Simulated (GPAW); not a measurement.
# Optical response of K

Aim: the dielectric function of K, and the optical constants that follow from it. The cell comes from an older database entry, whose edges can differ from later determinations, mostly by under a per cent.

Main program and level: GPAW 26.7.0; DFT, PBE, plane-wave PAW (GPAW data sets), scalar-relativistic, RPA, optical limit.

Report form: the programs' logs are mostly left out.

The database entry behind the starting cell lists a temperature near 5 K, so it need not match the best structure at ambient conditions.

**1. The structure**

It takes space group Im-3m (No. 229, cubic). The conventional cell has a = 5.225 Å, b = 5.225 Å, c = 5.225 Å, α = 90.00°, β = 90.00°, γ = 90.00°. K has 8 K at 4.52 Å nearest.

**2. Ground state**

First the ground state: is it a metal or has it a gap?

This step: DFT, PBE, plane-wave PAW (GPAW data sets), scalar-relativistic, ground state (GPAW 26.7.0).

The input, gs.py:

```python
from ase import Atoms
from ase.dft.bandgap import bandgap
from gpaw import GPAW, PW, FermiDirac

atoms = Atoms(['K'],
              cell=[[-2.612500000000, 2.612500000000, 2.612500000000],
                    [2.612500000000, -2.612500000000, 2.612500000000],
                    [2.612500000000, 2.612500000000, -2.612500000000]],
              scaled_positions=[[0.000000000000, 0.000000000000, 0.000000000000]],
              pbc=[True, True, True])
atoms.calc = GPAW(mode=PW(500), xc='PBE', kpts={'size': (6, 6, 6), 'gamma': True},
                  occupations=FermiDirac(0.05), maxiter=150, txt='gs.txt')
print('energy (eV)', atoms.get_potential_energy())
print('Fermi level (eV)', atoms.calc.get_fermi_level())
print('valence electrons', atoms.calc.get_number_of_electrons())
print('gap (eV)', bandgap(atoms.calc, output=None)[0])
print('direct gap (eV)', bandgap(atoms.calc, direct=True, output=None)[0])
atoms.calc.write('gs.gpw')
```

The run is started by

```console
$ OMP_NUM_THREADS=1 python gs.py
```

Wall time 4.6 s (1 thread of Arm Neoverse V1, shared host); peak memory 0.13 GiB.

This step gave:

```
energy       : -1.198 eV
Fermi energy : 1.133 eV
electrons    : 9
```

There are states at the Fermi level within the smearing, so the occupations stay smeared and the carriers get a Drude term.

**3. Bands for the response**

At the fixed density, many empty bands are solved on the mesh of the response, since the spectrum sums over them.

This step: DFT, PBE, plane-wave PAW (GPAW data sets), scalar-relativistic, bands at fixed density (GPAW 26.7.0).

The input, nscf.py:

```python
from ase.dft.bandgap import bandgap
from gpaw import GPAW, FermiDirac

calc = GPAW('gs.gpw').fixed_density(kpts={'size': (16, 16, 16), 'gamma': True}, nbands=46, convergence={'bands': 40},
                                    occupations=FermiDirac(0.05), txt='nscf.txt')
print('gap (eV)', bandgap(calc, output=None)[0])
print('direct gap (eV)', bandgap(calc, direct=True, output=None)[0])
print('top band over the Fermi level (eV)', min(calc.get_eigenvalues(kpt=k)[39] for k in range(len(calc.get_ibz_k_points()))) - calc.get_fermi_level())
calc.write('full.gpw', mode='all')
```

The run is started by

```console
$ OMP_NUM_THREADS=1 python nscf.py
```

It took 4.3 min on 1 thread; peak memory 0.37 GiB.

**4. Dielectric function, RPA**

Local fields let the induced charge screen the field inside the cell, which as a rule lowers ε, most along directions where the density is uneven.

This step: DFT, PBE, plane-wave PAW (GPAW data sets), scalar-relativistic, RPA, optical limit (GPAW 26.7.0).

The input, df.py:

```python
from gpaw.response.df import DielectricFunction

df = DielectricFunction('full.gpw', frequencies={'type': 'nonlinear', 'domega0': 0.03, 'omega2': 8},
                        ecut=30,
                        eta=0.2,
                        nbands=40,
                        rate=0.03,
                        txt='df.txt')
for direction in ['x']:
    df.get_dielectric_function(xc='RPA', direction=direction, filename=f'df_{direction}.csv')
```

The run is started by

```console
$ OMP_NUM_THREADS=1 python df.py
```

The job ended after 29 s (1 thread; peak memory 0.2 GiB).

Numbers from this step:

- main peak of the optical conductivity above 1 eV, first axis: 18.92 eV
- centre of weight of the strongest loss peak in the window: 3.714 eV

The Im ε, E ∥ x by photon energy; read off at these points:

photon energy (eV), Im ε, E ∥ x and a bar:
```
      0.5        8.3 ##############################
      1.0        1.1 ####
      1.5        0.4 #
      2.0        0.2 #
      2.5        0.2 #
      3.0        0.1 
      3.5        0.1 
      4.0        0.1 
      4.5        0.1 
      5.0        0.1 
      5.5        0.1 
      6.0        0.2 #
      6.5        0.2 #
      7.0        0.2 #
      7.5        0.2 #
      8.0        0.2 #
      8.5        0.1 
      9.0        0.1 
      9.5        0.1 
     10.0        0.0 
     10.5        0.0 
     11.0        0.0 
     11.5        0.0 
     12.0        0.0 
     12.5        0.0 
     13.0        0.0 
     13.5        0.0 
     14.0        0.0 
     14.5        0.0 
     15.0        0.0 
     15.5        0.1 
     16.0        0.1 
     16.5        0.1 
     17.0        0.1 
     17.5        0.1 
     18.0        0.1 
     18.5        0.2 #
     19.0        0.2 #
     19.5        0.2 #
```

The Re ε, E ∥ x by photon energy:

| photon energy (eV) | Re ε, E ∥ x |
| --- | --- |
| 0.5 | -67.6 |
| 1.0 | -16.0 |
| 1.5 | -6.36 |
| 2.0 | -3.06 |
| 2.5 | -1.53 |
| 3.0 | -0.688 |
| 3.5 | -0.167 |
| 4.0 | 0.187 |
| 4.5 | 0.443 |
| 5.0 | 0.611 |
| 5.5 | 0.702 |
| 6.0 | 0.755 |
| 6.5 | 0.839 |
| 7.0 | 0.809 |
| 7.5 | 0.826 |
| 8.0 | 0.826 |
| 8.5 | 0.850 |
| 9.0 | 0.871 |
| 9.5 | 0.907 |
| 10.0 | 0.942 |
| 10.5 | 0.969 |
| 11.0 | 1.01 |
| 11.5 | 1.03 |
| 12.0 | 1.04 |
| 12.5 | 1.06 |
| 13.0 | 1.09 |
| 13.5 | 1.11 |
| 14.0 | 1.13 |
| 14.5 | 1.16 |
| 15.0 | 1.19 |
| 15.5 | 1.23 |
| 16.0 | 1.23 |
| 16.5 | 1.23 |
| 17.0 | 1.23 |
| 17.5 | 1.22 |
| 18.0 | 1.23 |
| 18.5 | 1.24 |
| 19.0 | 1.21 |
| 19.5 | 1.21 |

Reflectivity at normal incidence, E ∥ x against photon energy; read off at these points:

photon energy (eV), reflectivity at normal incidence, E ∥ x (%) and a bar:
```
      0.5       97.1 ##############################
      1.0       96.8 ##############################
      1.5       95.7 ##############################
      2.0       93.3 #############################
      2.5       90.2 ############################
      3.0       85.0 ##########################
      3.5       69.6 ######################
      4.0       15.4 #####
      4.5        4.1 #
      5.0        1.7 #
      5.5        1.0 
      6.0        0.7 
      6.5        0.5 
      7.0        0.6 
      7.5        0.5 
      8.0        0.4 
      8.5        0.3 
      9.0        0.2 
      9.5        0.1 
     10.0        0.0 
     10.5        0.0 
     11.0        0.0 
     11.5        0.0 
     12.0        0.0 
     12.5        0.0 
     13.0        0.0 
     13.5        0.1 
     14.0        0.1 
     14.5        0.1 
     15.0        0.2 
     15.5        0.3 
     16.0        0.3 
     16.5        0.3 
     17.0        0.3 
     17.5        0.4 
     18.0        0.4 
     18.5        0.4 
     19.0        0.4 
     19.5        0.4
```

Table of Im ε, E ∥ x by photon energy; read off at these points:

```csv
photon energy (eV),without local fields,with local fields
0.50,8.33,8.33
1.00,1.10,1.10
1.50,0.411,0.404
2.00,0.255,0.246
2.50,0.169,0.162
3.00,0.120,0.115
3.50,0.0944,0.0899
4.00,0.0847,0.0820
4.50,0.0935,0.0943
5.00,0.136,0.141
5.50,0.141,0.149
6.00,0.170,0.177
6.50,0.188,0.203
6.76,0.210,0.236
7.00,0.187,0.218
7.50,0.143,0.191
8.00,0.104,0.166
8.50,0.0665,0.121
9.00,0.0427,0.0877
9.50,0.0306,0.0682
10.00,0.0208,0.0455
10.50,0.0173,0.0360
11.00,0.0163,0.0271
11.50,0.0170,0.0350
12.00,0.0133,0.0291
12.50,0.0143,0.0245
13.00,0.0135,0.0164
13.50,0.0155,0.0201
14.00,0.0179,0.0209
14.50,0.0223,0.0219
15.00,0.0332,0.0247
15.50,0.0835,0.0504
16.00,0.188,0.104
16.50,0.228,0.111
17.00,0.326,0.131
17.50,0.406,0.142
18.00,0.475,0.147
18.50,0.629,0.168
18.85,0.725,0.195
19.00,0.697,0.193
19.50,0.640,0.164
```

The loss function −Im 1/ε at q → 0, E ∥ x has structure finer than the step of the table below, so its rows give means over 0.5 eV, whole bins alone (the curve runs from 0.305 to 19.9 eV). Peaks (eV: height): 3.72: 11.9.

The loss function −Im 1/ε at q → 0, E ∥ x by energy loss; means over each step:

energy loss (eV), loss function −Im 1/ε at q → 0, E ∥ x and a bar:
```
      1.0        0.0 
      1.5        0.0 
      2.0        0.0 
      2.5        0.1 
      3.0        0.3 ##
      3.5        4.4 ##############################
      4.0        3.2 ######################
      4.5        0.5 ###
      5.0        0.4 ###
      5.5        0.3 ##
      6.0        0.3 ##
      6.5        0.3 ##
      7.0        0.3 ##
      7.5        0.3 ##
      8.0        0.2 ##
      8.5        0.2 #
      9.0        0.1 #
      9.5        0.1 #
     10.0        0.1 
     10.5        0.0 
     11.0        0.0 
     11.5        0.0 
     12.0        0.0 
     12.5        0.0 
     13.0        0.0 
     13.5        0.0 
     14.0        0.0 
     14.5        0.0 
     15.0        0.0 
     15.5        0.0 
     16.0        0.1 
     16.5        0.1 
     17.0        0.1 #
     17.5        0.1 #
     18.0        0.1 #
     18.5        0.1 #
     19.0        0.1 #
     19.5        0.1 #
```

At chosen wavelengths:

```csv
wavelength (nm),n,k,R (%),1/α
1064,0.11,3.381,96.5,25 nm
800,0.08,2.424,95.4,26 nm
450,0.07,1.024,87.1,35 nm
405,0.07,0.783,84.1,41 nm
365,0.09,0.515,74.1,56 nm
248,0.79,0.090,1.7,220 nm
193,0.92,0.103,0.5,148 nm
```

A polished face would reflect 91 % of daylight and look near white (CIE x = 0.318, y = 0.334 under D65).

**5. Results**

```yaml
main_peak_of_the_optical_conductivity_above_1_ev_first_axis: 18.9 eV
centre_of_weight_of_the_strongest_loss_peak_in_the_window_first_axis: 3.71 eV
```

In words: At this level (PBE, RPA) K is a metal; it reflects 91 % at 550 nm. A polished face would reflect 91 % of daylight and look near white (CIE x = 0.318, y = 0.334 under D65). The carriers' damping of 0.03 eV is typed, not computed; it shapes the response at the lowest energies. The sum runs over mesh points, so small or evenly spaced maxima can still be ripples of the mesh. GPAW's carrier term has the form −ωp²/(ω + i·rate)², which damps like twice the rate and fails at low energy, so the curves leave the lowest energies out.

[Machine, clock and banner lines and Python warnings are left out of the logs.]

[Logs are printed without paths, hosts, clocks, repeated set-up lines and the standing remarks that a program may print on its own settings, such as how far it seeks lower states.]

[Hosts, paths, dates, database ids (printed as entryN), source tags and the programs' standing remarks are cut or masked in the printed files.]
